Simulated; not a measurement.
# Preparing CsCaBr3 (Pm-3m) as a host crystal, part 3 of 3

Before any defect goes in: CsCaBr3 (Pm-3m) at rest, and how it screens a charge.

Plane-wave PAW DFPT, PBEsol; dielectric tensors, Born charges and zone-centre modes of the host (the session's first sound run).

So far, mean electronic dielectric tensor: step 2 (dielectric tensors of the host) 3.15.

### 6. Defect free supercell at the zone centre

Level of this step: plane-wave PAW DFT, PBEsol; single point of the defect-free host, a test of the k-point sampling.

The supercell is run at the zone centre, to see how far that sampling misses the dense mesh.

System of this step: CsCaBr3 (Pm-3m). The structure is cubic, space group Pm-3m (No. 221). The conventional cell has a = 5.638 Å, b = 5.638 Å, c = 5.638 Å, α = 90.00°, β = 90.00°, γ = 90.00°. Nearest to Cs lie 12 Br at 3.99 Å. Ca has 6 Br at 2.82 Å nearest. Br has 2 Ca at 2.82 Å and 4 Cs at 3.99 Å nearest. Farther neighbours and most contacts between anions are not listed.

Input file pristine.sampling_gamma/input.yaml:

```yaml
crystal:
  lattice:
    - [11.2754948122, 0.0, 0.0]
    - [0.0, 11.2754948122, 0.0]
    - [0.0, 0.0, 11.2754948122]
  atoms:
    - { symbol: Cs, position: [0.0, 0.0, 0.0] }
    - { symbol: Ca, position: [0.25, 0.25, 0.25] }
    - { symbol: Br, position: [0.25, 0.0, 0.25] }
    - { symbol: Br, position: [0.0, 0.25, 0.25] }
    - { symbol: Br, position: [0.25, 0.25, 0.0] }
    - { symbol: Cs, position: [0.0, 0.0, 0.5] }
    - { symbol: Ca, position: [0.25, 0.25, 0.75] }
    - { symbol: Br, position: [0.25, 0.0, 0.75] }
    - { symbol: Br, position: [0.0, 0.25, 0.75] }
    - { symbol: Br, position: [0.25, 0.25, 0.5] }
    - { symbol: Cs, position: [0.0, 0.5, 0.0] }
    - { symbol: Ca, position: [0.25, 0.75, 0.25] }
    - { symbol: Br, position: [0.25, 0.5, 0.25] }
    - { symbol: Br, position: [0.0, 0.75, 0.25] }
    - { symbol: Br, position: [0.25, 0.75, 0.0] }
    - { symbol: Cs, position: [0.0, 0.5, 0.5] }
    - { symbol: Ca, position: [0.25, 0.75, 0.75] }
    - { symbol: Br, position: [0.25, 0.5, 0.75] }
    - { symbol: Br, position: [0.0, 0.75, 0.75] }
    - { symbol: Br, position: [0.25, 0.75, 0.5] }
    - { symbol: Cs, position: [0.5, 0.0, 0.0] }
    - { symbol: Ca, position: [0.75, 0.25, 0.25] }
    - { symbol: Br, position: [0.75, 0.0, 0.25] }
    - { symbol: Br, position: [0.5, 0.25, 0.25] }
    - { symbol: Br, position: [0.75, 0.25, 0.0] }
    - { symbol: Cs, position: [0.5, 0.0, 0.5] }
    - { symbol: Ca, position: [0.75, 0.25, 0.75] }
    - { symbol: Br, position: [0.75, 0.0, 0.75] }
    - { symbol: Br, position: [0.5, 0.25, 0.75] }
    - { symbol: Br, position: [0.75, 0.25, 0.5] }
    - { symbol: Cs, position: [0.5, 0.5, 0.0] }
    - { symbol: Ca, position: [0.75, 0.75, 0.25] }
    - { symbol: Br, position: [0.75, 0.5, 0.25] }
    - { symbol: Br, position: [0.5, 0.75, 0.25] }
    - { symbol: Br, position: [0.75, 0.75, 0.0] }
    - { symbol: Cs, position: [0.5, 0.5, 0.5] }
    - { symbol: Ca, position: [0.75, 0.75, 0.75] }
    - { symbol: Br, position: [0.75, 0.5, 0.75] }
    - { symbol: Br, position: [0.5, 0.75, 0.75] }
    - { symbol: Br, position: [0.75, 0.75, 0.5] }
basis:
  ecutwfc: 420
  xc_grid: 2
hamiltonian:
  xc: pbesol
kpoints:
  mp_grid: { grid: [1, 1, 1] }
scf:
  occupations: { method: fermi_dirac, width: 0.01 }
  max_iter: 100
  lower_state_search: "off"
checkpoint:
  write: "../pristine.sampling_gamma.run"
  compress: false
  write_wavefunctions: false
  write_every: 100000
```

Started as:

```console
$ dft run input.yaml --threads 4 --pin off --max-ram 9420MiB --backend cpu --events-out ev --progress --plain --runs-dir out
```

Numbers of over 12 decimals in the logs are rounded to 6 here.

The log of the run:

```text
[...]
Crystal: 40 atoms, lattice volume = 1433.530 Å³
Basis set: ecut = 420 eV, 28113 PW (Γ), exchange–correlation on 160×160×160 points (8 copies of the dense FFT grid, shifted against one another)
Bands: 200, of which v1, the nominal top of the filled ones, is band 160 counted from 1 (159 counted from 0)
Symmetry: 384 space group operations
[...]
k-points: 1
[...]
SCF iter   1: F=—  HF=-124790.242466 eV  |F-HF|=—  |Δ(HF+E_count)|=         —  Δρ=1.66e-3  dr2=4.57e-2  ethr=1.77e-3  ⟨swp⟩=13.0  Hψ=1269  notcnv=0  defer=10
[...]
SCF iter   7: F=-124790.237643 eV  HF=-124790.237643 eV  |F-HF|=1.08e-8  |Δ(HF+E_count)|=   4.02e-7  Δρ=5.86e-7  dr2=8.14e-9  ethr=3.13e-11  ⟨swp⟩=3.0  Hψ=431  notcnv=0
SCF 1 converged in 7 iterations: F = -124790.237643 eV  dr2 = 8.14e-9
[...]
SCF converged after 7 iterations
Free energy (F): -124790.237643 eV
[...]
Internal energy: -124790.237643 eV  (E = F + TS)
E sigma→0 (E₀):  -124790.237643 eV
Fermi energy:    4.667004 eV
[...]
```

Elapsed: 5.4 s, on 4 threads of Arm Neoverse V1, shared host; peak memory 1.2 GiB.

### 7. Defect free supercell at the quarter point

The supercell is run at one point off the zone centre, to see how far that sampling misses the dense mesh.

pristine.sampling_quarter/input.yaml, as its differences from pristine.sampling_gamma/input.yaml of step 6:

```diff
@@ -52,3 +52,3 @@
 kpoints:
-  mp_grid: { grid: [1, 1, 1] }
+  mp_grid: { grid: [1, 1, 1], shift: [0.25, 0.25, 0.25] }
 scf:
@@ -58,3 +58,3 @@
 checkpoint:
-  write: "../pristine.sampling_gamma.run"
+  write: "../pristine.sampling_quarter.run"
   compress: false
```

The log of the run:

```text
[...]
Crystal: 40 atoms, lattice volume = 1433.530 Å³
Basis set: ecut = 420 eV, 28113 PW (Γ), exchange–correlation on 160×160×160 points (8 copies of the dense FFT grid, shifted against one another)
Bands: 200, of which v1, the nominal top of the filled ones, is band 160 counted from 1 (159 counted from 0)
Symmetry: 96 space group operations
k-points: 1
[...]
SCF iter   1: F=—  HF=-124790.994652 eV  |F-HF|=—  |Δ(HF+E_count)|=         —  Δρ=1.87e-3  dr2=6.44e-2  ethr=1.77e-3  ⟨swp⟩=15.0  Hψ=1160  notcnv=0  defer=4
[...]
SCF iter   6: F=-124790.978186 eV  HF=-124790.978186 eV  |F-HF|=7.39e-8  |Δ(HF+E_count)|=   5.05e-6  Δρ=1.89e-6  dr2=8.43e-8  ethr=3.13e-11  ⟨swp⟩=2.0  Hψ=557  notcnv=0
SCF 1 converged in 6 iterations: F = -124790.978186 eV  dr2 = 8.43e-8
[...]
SCF converged after 6 iterations
Free energy (F): -124790.978186 eV
[...]
Internal energy: -124790.978186 eV  (E = F + TS)
E sigma→0 (E₀):  -124790.978186 eV
Fermi energy:    4.819343 eV
[...]
```

Wall time 5.1 s (4 threads); peak memory 1.9 GiB.

### 8. Results

* electronic dielectric constant: 3.15
* static dielectric constant: 14.79
* gap on the k-mesh of the response run (PBEsol): 4.41 eV
* supercell relaxed in its symmetry less the displaced and relaxed one: 0.362 eV
* energy an atom at the zone centre alone less that on the dense mesh: 0.018 eV
* energy an atom at one point at (¼, ¼, ¼) less that on the dense mesh: 0.000 eV

**Reading.** Step 4: The energy fell by 0.567 eV from the randomly displaced start; against the sites as typed, Br8 ends farthest off, by 0.51 Å, once the mean shift is taken out. The symmetric structure is not the lowest in this supercell: displaced atoms fall into a lower one. The k-mesh can miss the band edges, so this gap is an upper bound at this level. All at zero temperature.

[Logs are printed without paths, hosts, clocks, repeated set-up lines and the standing remarks that a program may print on its own settings, such as how far it seeks lower states.]

[Hosts, paths, dates, database ids (printed as entryN), source tags and the programs' standing remarks are cut or masked in the printed files.]

[Runs of the host that timed out are not shown.]

[For some hosts the program warned that the k-mesh of the response run may be too coarse for force constants and the static dielectric constant; such warnings are not always shown.]
